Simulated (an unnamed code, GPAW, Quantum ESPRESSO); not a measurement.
# Bands by layer and vacuum level of the (100) face of bcc Be (8-atom slab), part 7 of 8

Wanted: the bands by layer, the work function or ionisation potential, and valence spectra of the (100) face of bcc Be (8-atom slab).

unnamed code, Quantum ESPRESSO 7.5 and GPAW 26.7.0; DFT, PBEsol, plane-wave PAW, default files, scalar-relativistic (the session's first sound run).

So far, work function, upper face (eV): step 2 (relaxing the atoms, PBEsol) 3.35; step 3 (bands by layer, PBEsol) 3.31; step 5 (Quantum ESPRESSO: planar potential) 3.31; step 8 (GPAW, plane waves, PBEsol, GPAW) 3.31.

## Step 9: GPAW with atomic orbitals

This step: DFT, PBEsol, PAW datasets of GPAW, numerical atomic orbitals (LCAO), scalar-relativistic (GPAW 26.7.0).

An atomic-orbital basis pays off in large cells; this run shows what it costs in accuracy.

Input file run.py:

```python
import json
import numpy as np
from ase import Atoms
from ase.parallel import paropen
from gpaw import GPAW, PW, FermiDirac, Mixer, MixerDif, setup_paths

setup_paths.insert(0, '.')
atoms = Atoms(['Be', 'Be', 'Be', 'Be', 'Be', 'Be', 'Be', 'Be'],
              cell=[[2.506242, 0.0, 0.0], [0.0, 2.506242, 0.0], [0.0, 0.0, 21.771847]],
              scaled_positions=[[1.0, 1.0, 0.698205], [0.5, 0.5, 0.643668], [1.0, 1.0, 0.586068], [0.5, 0.5, 0.528778], [1.0, 1.0, 0.471222], [0.5, 0.5, 0.413932], [1.0, 1.0, 0.356332], [0.5, 0.5, 0.301795]],
              pbc=(True, True, True))
params = dict(mode='lcao',
              xc='PBEsol',
              kpts={'size': (14, 14, 1), 'gamma': True},
              occupations=FermiDirac(0.05),
              nbands=-8,
              maxiter=200,
              txt='gs.txt',
              basis='dzp',
              h=0.2,
              mixer=Mixer(0.05, 8, 80))
atoms.calc = calc = GPAW(**params)
atoms.get_potential_energy()
ef = calc.get_fermi_level()
nk, ns = len(calc.get_ibz_k_points()), calc.get_number_of_spins()
out = dict(free=atoms.get_potential_energy(force_consistent=True), ef=ef, nel=calc.get_number_of_electrons(), cell=atoms.cell[:], frac=atoms.get_scaled_positions(wrap=False),
           eig=[[calc.get_eigenvalues(k, s) for k in range(nk)] for s in range(ns)], forces=atoms.get_forces(apply_constraint=False))
out['v'] = calc.get_electrostatic_potential().mean(axis=(0, 1))
out['site_potential'] = calc.get_atomic_electrostatic_potentials()
dos = calc.dos(shift_fermi_level=False)
e = ef + np.arange(-30, 12, 0.05)
out['e'], out['dos'] = e - ef, dos.raw_dos(e, width=0.15)
kpts = [[0.5, 0.5, 0.0], [0.475, 0.475, 0.0], [0.45, 0.45, 0.0], [0.425, 0.425, 0.0], ..., [0.5, 0.464286, 0.0]]  # list cut here
bands = calc.fixed_density(kpts=kpts, symmetry='off', txt='bands.txt')
out['band_e'] = [[bands.get_eigenvalues(k, s) for k in range(len(kpts))] for s in range(ns)]
bands.write('bands.gpw', mode='all')
with paropen('out.json', 'w') as f:
    json.dump(out, f, default=lambda a: a.tolist())
```

Launch:

```bash
$ gpaw-setup -f PBEsol Be > setup.log
$ OMP_NUM_THREADS=1 mpirun -n 8 gpaw python run.py > run.log
```

Numbers of over 12 decimals in the logs are rounded to 6 here.

The log of the run:

```text
__  _  _
 | _ |_)|_||  |
 |__||  | ||/\| - 26.7.0

units:  Angstrom and eV
cores:  8
OpenMP: True

Versions:

Paths:

Git-hashes:

OMP_NUM_THREADS: 1

Environment variables:
  GPAW_CPUPY:          False
  GPAW_DEBUG:          False
  GPAW_MPI_BACKEND:    cgpaw
  GPAW_MPI_OPTIONS:    None
  GPAW_NO_C_EXTENSION: False
  GPAW_NO_GPU_MPI:     False
  GPAW_TRACE:          False
  GPAW_USE_GPUS:       False

Input parameters:
  mode=LCAO(),
  basis={'default': 'dzp'},
  h=0.2,
  kpts=MonkhorstPack(size=(14, 14, 1), gamma=True),
  maxiter=200,
  mixer=Pulay(name='pulay', nmaxold=8, beta=0.05, weight=80, sigma=0.015, g_ss=None),
  nbands=-8,
  occupations=Occupations(name='fermi-dirac', width=0.05, fixmagmom=False),
  xc=XC(name='PBEsol')
   .-----.
  /|     |
 * |     |
 | |     |
 | |     |
 | |     |
 | |     |
 | |     |
 | |     |
 | |     |
 Be|     |
 | | Be  |
 | |     |
 Be|     |
 | | Be  |
 | |     |
 Be|     |
 | | Be  |
 | |     |
 Be|     |
 | | Be  |
 | |     |
 | |     |
 | |     |
 | |     |
 | |     |
 | |     |
 | .-----.
 |/     /
 *-----*

Atoms  # Å, Bohr magnetons
|   | symbol |        x |        y |         z |    initial magnetic moments |
|---|--------|----------|----------|-----------|-----------------------------|
| 0 |     Be | 2.506242 | 2.506242 | 15.201212 | ( 0.0000,  0.0000,  0.0000) |
| 1 |     Be | 1.253121 | 1.253121 | 14.013841 | ( 0.0000,  0.0000,  0.0000) |
| 2 |     Be | 2.506242 | 2.506242 | 12.759783 | ( 0.0000,  0.0000,  0.0000) |
| 3 |     Be | 1.253121 | 1.253121 | 11.512474 | ( 0.0000,  0.0000,  0.0000) |
| 4 |     Be | 2.506242 | 2.506242 | 10.259373 | ( 0.0000,  0.0000,  0.0000) |
| 5 |     Be | 1.253121 | 1.253121 |  9.012064 | ( 0.0000,  0.0000,  0.0000) |
| 6 |     Be | 2.506242 | 2.506242 |  7.758006 | ( 0.0000,  0.0000,  0.0000) |
| 7 |     Be | 1.253121 | 1.253121 |  6.570635 | ( 0.0000,  0.0000,  0.0000) |

Unit cell  # Å
| periodic |        x |        y |         z |   lengths |    angles |
|----------|----------|----------|-----------|-----------|-----------|
|      yes | 2.506242 | 0.000000 |  0.000000 |  2.506242 | 90.000000 |
|      yes | 0.000000 | 2.506242 |  0.000000 |  2.506242 | 90.000000 |
|      yes | 0.000000 | 0.000000 | 21.771847 | 21.771847 | 90.000000 |

Number of symmetries: 8
Symmetry operations  # r_c * U_cc + t_c -> r_c
|   | kind |            matrix            |
|---|------|------------------------------|
| 0 |  E   |  1, 0, 0,  0, 1, 0,  0, 0, 1 |
| 1 |  σ   |  1, 0, 0,  0,-1, 0,  0, 0, 1 |
| 2 |  σ   |  0, 1, 0,  1, 0, 0,  0, 0, 1 |
| 3 |  C4  |  0, 1, 0, -1, 0, 0,  0, 0, 1 |
| 4 |  C4  |  0,-1, 0,  1, 0, 0,  0, 0, 1 |
| 5 |  σ   |  0,-1, 0, -1, 0, 0,  0, 0, 1 |
| 6 |  σ   | -1, 0, 0,  0, 1, 0,  0, 0, 1 |
| 7 |  C2  | -1, 0, 0,  0,-1, 0,  0, 0, 1 |

BZ-sampling:
  Number of BZ points: 196
  Number of IBZ points: 36

  Monkhorst-Pack size: [14, 14, 1]
  Monkhorst-Pack shift: [0.035714, 0.035714, 0.0]

K-points  # in reciprocal-cell coordinates
|     |                                coordinates |     weight |
|-----|--------------------------------------------|------------|
|   0 | (  0.00000000,   0.00000000,   0.00000000) | 0.00510204 |
|   1 | (  0.07142857,   0.00000000,   0.00000000) | 0.02040816 |
|   2 | (  0.07142857,   0.07142857,   0.00000000) | 0.02040816 |
|   3 | (  0.14285714,   0.00000000,   0.00000000) | 0.02040816 |
|   4 | (  0.14285714,   0.07142857,   0.00000000) | 0.04081633 |
|   5 | (  0.14285714,   0.14285714,   0.00000000) | 0.02040816 |
|   6 | (  0.21428571,   0.00000000,   0.00000000) | 0.02040816 |
|   7 | (  0.21428571,   0.07142857,   0.00000000) | 0.04081633 |
|   8 | (  0.21428571,   0.14285714,   0.00000000) | 0.04081633 |
|   9 | (  0.21428571,   0.21428571,   0.00000000) | 0.02040816 |
| ... |                                            |            |
|  35 | (  0.50000000,   0.50000000,   0.00000000) | 0.00510204 |

basis functions: 40
Spin-components: 1 (collinear spins)
Bands:           16
Projectors:      40
Spin-degeneracy: 2
Datatype:        <class 'complex'>

  Storage: CPU
  Wave functions: 368_640 bytes (46_080 per core)

Parallelization:
  kpt:    4
  domain: 2
  band:   1

Density:
  Valence electrons: 16.0
  Components: 1
  Grid points: [ 12  12 108]
  Charge: 0.0  # |e|

Potential:
  Grid points: [ 12  12 108]

species:
  Be:
    name:    Beryllium
    Z:       4.0
    valence: 2
    core:    2
    charge:  0.0  # [|e|]
    compensation charges:
      type: gauss
      rc: 0.25  # [Å]
      lmax: 2
    cutoffs:
      filter: 1.42  # [Å]
      core: 1.77  # [Å]
    projectors
    | kind |    occ | energy [eV] | rcut [Å] |
    |------|--------|-------------|----------|
    |   2s |  2.000 |      -5.543 |    0.794 |
    |   2p |  0.000 |      -1.968 |    0.794 |
    |    s |        |      21.668 |    0.794 |
    |    p |        |      25.243 |    0.794 |
    |    d |        |       0.000 |    0.794 |

    LCAO basis set for Be:
      Name: dzp
      File: Be.dzp.basis.gz
      Number of radial functions: 3
      Number of spherical harmonics: 5
        l=0, rc=8.2188 Bohr: 2s-sz confined orbital
        l=0, rc=4.8281 Bohr: 2s-dz split-valence wave
        l=1, rc=8.2188 Bohr: p-type Gaussian polarization
      Number of RI-basis functions 0

Reference energy: -3164.212292  # eV

eigensolver:
  <gpaw.new.lcao.eigensolver.LCAOEigensolver object at 0x568b116f4500>
density mixing:
  Pulay-Mixer
  Linear mixing parameters: 0.05
  Old densities: 8
  Fourier metric: weight=80, sigma=0.015

occupation numbers:
  Fermi-Dirac:
    width: 0.0500  # eV

FastPoissonSolver using
    Stencil: 6*3+1=19 point O(h^6) finite-difference Laplacian
    FFT axes: [np.int64(0), np.int64(1), np.int64(2)]
    FST axes: []

xc functional:
  name: PBEsol with 2 nearest neighbor stencil
interpolation: tri-quintic # 5. degree polynomial

   .-----.
  /|     |
 * |     |
[...]
Be|     |
 | | Be  |
[...]
Be|     |
 | | Be  |
 | |     |
 Be|     |
 | | Be  |
 | |     |
 Be|     |
 | | Be  |
 | |     |
 | |     |
 | |     |
 | |     |
 | |     |
 | |     |
 | .-----.
 |/     /
 *-----*

Atoms  # Å, Bohr magnetons
|   | symbol |        x |        y |         z |    initial magnetic moments |
|---|--------|----------|----------|-----------|-----------------------------|
| 0 |     Be | 2.506242 | 2.506242 | 15.201212 | ( 0.0000,  0.0000,  0.0000) |
| 1 |     Be | 1.253121 | 1.253121 | 14.013841 | ( 0.0000,  0.0000,  0.0000) |
| 2 |     Be | 2.506242 | 2.506242 | 12.759783 | ( 0.0000,  0.0000,  0.0000) |
| 3 |     Be | 1.253121 | 1.253121 | 11.512474 | ( 0.0000,  0.0000,  0.0000) |
| 4 |     Be | 2.506242 | 2.506242 | 10.259373 | ( 0.0000,  0.0000,  0.0000) |
| 5 |     Be | 1.253121 | 1.253121 |  9.012064 | ( 0.0000,  0.0000,  0.0000) |
| 6 |     Be | 2.506242 | 2.506242 |  7.758006 | ( 0.0000,  0.0000,  0.0000) |
| 7 |     Be | 1.253121 | 1.253121 |  6.570635 | ( 0.0000,  0.0000,  0.0000) |

Unit cell  # Å
| periodic |        x |        y |         z |   lengths |    angles |
|----------|----------|----------|-----------|-----------|-----------|
|      yes | 2.506242 | 0.000000 |  0.000000 |  2.506242 | 90.000000 |
|      yes | 0.000000 | 2.506242 |  0.000000 |  2.506242 | 90.000000 |
|      yes | 0.000000 | 0.000000 | 21.771847 | 21.771847 | 90.000000 |

Number of symmetries: 8
Symmetry operations  # r_c * U_cc + t_c -> r_c
|   | kind |            matrix            |
|---|------|------------------------------|
| 0 |  E   |  1, 0, 0,  0, 1, 0,  0, 0, 1 |
| 1 |  σ   |  1, 0, 0,  0,-1, 0,  0, 0, 1 |
| 2 |  σ   |  0, 1, 0,  1, 0, 0,  0, 0, 1 |
| 3 |  C4  |  0, 1, 0, -1, 0, 0,  0, 0, 1 |
| 4 |  C4  |  0,-1, 0,  1, 0, 0,  0, 0, 1 |
| 5 |  σ   |  0,-1, 0, -1, 0, 0,  0, 0, 1 |
| 6 |  σ   | -1, 0, 0,  0, 1, 0,  0, 0, 1 |
| 7 |  C2  | -1, 0, 0,  0,-1, 0,  0, 0, 1 |

BZ-sampling:
  Number of BZ points: 196
  Number of IBZ points: 36

  Monkhorst-Pack size: [14, 14, 1]
  Monkhorst-Pack shift: [0.035714, 0.035714, 0.0]

K-points  # in reciprocal-cell coordinates
|     |                                coordinates |     weight |
|-----|--------------------------------------------|------------|
|   0 | (  0.00000000,   0.00000000,   0.00000000) | 0.00510204 |
|   1 | (  0.07142857,   0.00000000,   0.00000000) | 0.02040816 |
|   2 | (  0.07142857,   0.07142857,   0.00000000) | 0.02040816 |
|   3 | (  0.14285714,   0.00000000,   0.00000000) | 0.02040816 |
|   4 | (  0.14285714,   0.07142857,   0.00000000) | 0.04081633 |
|   5 | (  0.14285714,   0.14285714,   0.00000000) | 0.02040816 |
|   6 | (  0.21428571,   0.00000000,   0.00000000) | 0.02040816 |
|   7 | (  0.21428571,   0.07142857,   0.00000000) | 0.04081633 |
|   8 | (  0.21428571,   0.14285714,   0.00000000) | 0.04081633 |
|   9 | (  0.21428571,   0.21428571,   0.00000000) | 0.02040816 |
| ... |                                            |            |
|  35 | (  0.50000000,   0.50000000,   0.00000000) | 0.00510204 |

basis functions: 40
Spin-components: 1 (collinear spins)
Bands:           16
Projectors:      40
Spin-degeneracy: 2
Datatype:        <class 'complex'>

  Storage: CPU
  Wave functions: 368_640 bytes (46_080 per core)

Parallelization:
  kpt:    4
  domain: 2
  band:   1

Density:
  Valence electrons: 16.0
  Components: 1
  Grid points: [ 12  12 108]
  Charge: 0.0  # |e|

Potential:
  Grid points: [ 12  12 108]

species:
  Be:
    name:    Beryllium
    Z:       4.0
    valence: 2
    core:    2
    charge:  0.0  # [|e|]
    compensation charges:
      type: gauss
      rc: 0.25  # [Å]
      lmax: 2
    cutoffs:
      filter: 1.42  # [Å]
      core: 1.77  # [Å]
    projectors
    | kind |    occ | energy [eV] | rcut [Å] |
    |------|--------|-------------|----------|
    |   2s |  2.000 |      -5.543 |    0.794 |
    |   2p |  0.000 |      -1.968 |    0.794 |
    |    s |        |      21.668 |    0.794 |
    |    p |        |      25.243 |    0.794 |
    |    d |        |       0.000 |    0.794 |

    LCAO basis set for Be:
      Name: dzp
      File: Be.dzp.basis.gz
      Number of radial functions: 3
      Number of spherical harmonics: 5
        l=0, rc=8.2188 Bohr: 2s-sz confined orbital
        l=0, rc=4.8281 Bohr: 2s-dz split-valence wave
        l=1, rc=8.2188 Bohr: p-type Gaussian polarization
      Number of RI-basis functions 0

Reference energy: -3164.212292  # eV

eigensolver:
  <gpaw.new.lcao.eigensolver.LCAOEigensolver object at 0x568b117d7860>
density mixing:
  Pulay-Mixer
  Linear mixing parameters: 0.05
  Old densities: 8
  Fourier metric: weight=80, sigma=0.015

occupation numbers:
  Fermi-Dirac:
    width: 0.0500  # eV

FastPoissonSolver using
    Stencil: 6*3+1=19 point O(h^6) finite-difference Laplacian
    FFT axes: [np.int64(0), np.int64(1), np.int64(2)]
    FST axes: []

xc functional:
  name: PBEsol with 2 nearest neighbor stencil
interpolation: tri-quintic # 5. degree polynomial

convergence criteria:
- Maximum [total energy] change in last 3 cyles: 0.0005 eV / valence electron
- Maximum integral of absolute [dens]ity change: 0.0001 electrons / valence electron
- Maximum integral of absolute [eigenst]ate change: 4e-08 eV^2 / valence electron
maximum number of iterations: 200

SCF iterations
|iter     |      energy | eigst |  dens |
|---------|-------------|-------|-------|
|iter:   1|  -25.087787 |      c|       |
|iter:   2|  -24.733838 |      c| -0.96 |
|iter:   3|  -24.503434 |      c| -1.05 |
|iter:   4|  -24.381102 |      c| -1.16 |
|iter:   5|  -24.474590 |      c| -1.41 |
|iter:   6|  -24.420508 |      c| -1.40 |
|iter:   7|  -24.398896 |      c| -1.69 |
|iter:   8|  -24.402493 |      c| -1.83 |
|iter:   9|  -24.393904 |      c| -1.94 |
|iter:  10|  -24.393880 |      c| -2.59 |
|iter:  11|  -24.393645c|      c| -2.62 |
|iter:  12|  -24.393657c|      c| -3.40 |
|iter:  13|  -24.393654c|      c| -3.69 |
|iter:  14|  -24.393667c|      c| -3.63 |
|iter:  15|  -24.393668c|      c| -4.88c|

Converged in 15 steps
Energy contributions relative to reference atoms: (reference = -3164.212292)

Energy contributions:
  Kinetic:          13.086480
  Coulomb:           3.743445
  Zero:             -0.033935
  External:          0.000000
  Xc:              -41.185035
  Entropy:          -0.009247
  Spinorbit:         0.000000
  ----------------------------
  Free energy:     -24.398291
  Extrapolated:    -24.393668

dipole moment: (-10.653315, -10.653315, -0.000000)  # |e|*Ang

Fermi level: 2.683
Eigenvalues  # (at kpt = [0.000, 0.000, 0.000])
| band index |      eig [eV] | occ [0-2] |
|------------|---------------|-----------|
|          0 |        -9.820 |     2.000 |
|          1 |        -9.044 |     2.000 |
|          2 |        -7.730 |     2.000 |
|          3 |        -5.969 |     2.000 |
|          4 |        -3.899 |     2.000 |
|          5 |        -1.710 |     2.000 |
|          6 |         0.771 |     2.000 |
|          7 |         3.326 |     0.000 |
|          8 |         5.658 |     0.000 |
|          9 |         7.022 |     0.000 |
|         10 |         7.022 |     0.000 |
|         11 |         7.966 |     0.000 |
|         12 |         7.966 |     0.000 |
|         13 |         9.569 |     0.000 |
|         14 |         9.569 |     0.000 |
|         15 |        11.754 |     0.000 |

No gap
No difference between direct/indirect transitions

Forces  # eV/Ang
|       x |       y |        z |
|---------|---------|----------|
| 0.00000 | 0.00000 |  0.28475 |  # Be   0
| 0.00000 | 0.00000 | -0.20960 |  # Be   1
| 0.00000 | 0.00000 | -0.18628 |  # Be   2
| 0.00000 | 0.00000 |  0.02694 |  # Be   3
| 0.00000 | 0.00000 | -0.02694 |  # Be   4
| 0.00000 | 0.00000 |  0.18628 |  # Be   5
| 0.00000 | 0.00000 |  0.20960 |  # Be   6
| 0.00000 | 0.00000 | -0.28475 |  # Be   7


Max RSS: 196.605  # MiB
```

Hardware: 8 MPI ranks of Arm Neoverse N1, shared host.

This step gave:

| Item | Value |
| --- | --- |
| free energy | -24.40 eV |
| Fermi energy | 2.683 eV |
| work function, upper face | 2.707 eV |
| work function, lower face | 2.707 eV |
| DOS at the Fermi level | 1.175 states/eV/cell |

A(k,E), total over k along the path and E. Zero: Fermi level.

Values in eV⁻¹, 12 rows by 16 columns, each cell a mean:
```
2.0 2.0 1.9 1.4 1.7 1.0 0.5 0.7 1.1 0.7 0.2 0.2 0.2 1.4 3.3 3.3
4.8 2.5 1.3 1.1 0.7 0.2 0.7 0.5 0.6 1.7 2.0 2.1 2.2 1.1 0.2 4.0
2.0 1.0 1.0 1.5 0.7 0.1 0.1 0.1 0.4 0.1 0.3 0.3 0.2 0.1 0.1 1.7
0.7 0.7 1.4 1.0 0.8 0.6 0.1 0.3 0.9 0.2 0.1 0.1 0.0 0.0 0.6 1.0
0.4 1.6 0.9 1.2 0.1 0.6 1.1 0.9 0.6 0.5 0.0 0.0 0.0 0.1 1.2 0.3
1.8 0.8 1.6 0.7 0.4 0.1 0.1 0.1 0.1 0.9 0.1 0.0 0.1 0.9 0.9 2.1
0.7 1.5 1.1 0.3 0.8 0.4 0.1 0.1 0.9 1.7 0.4 0.1 0.6 1.5 1.4 0.4
2.0 1.5 0.7 0.6 0.1 0.8 1.1 1.1 0.3 0.5 1.9 2.0 1.9 0.8 1.2 2.2
2.3 1.3 0.6 0.4 0.5 0.1 0.1 0.1 0.1 1.2 1.0 0.5 0.4 1.7 1.8 2.2
0.6 0.8 0.6 0.4 0.7 0.5 0.1 0.2 1.0 0.3 1.7 1.6 2.2 1.7 2.3 0.5
0.1 1.0 0.5 0.7 0.1 0.7 1.1 1.0 0.2 0.6 1.3 1.3 1.8 2.4 0.8 0.1
0.0 0.6 0.8 0.4 0.7 0.0 0.1 0.0 0.3 0.6 1.0 2.5 2.6 1.1 0.1 0.0
```
Columns: k along the path (Å⁻¹) from 0 to 4.28; rows upwards: E (eV) from -7.7 to 1.40.

(Continued in part 8 of 8.)

[Logs are printed without paths, hosts, clocks, repeated set-up lines and the standing remarks that a program may print on its own settings, such as how far it seeks lower states.]

[Hosts, paths, dates, database ids (printed as entryN), source tags and the programs' standing remarks are cut or masked in the printed files.]

[Maps of the electrostatic potential energy from the unnamed code leave out the sawtooth potential of an applied field or a dipole correction, so their vacuum need not be flat; work functions include it.]
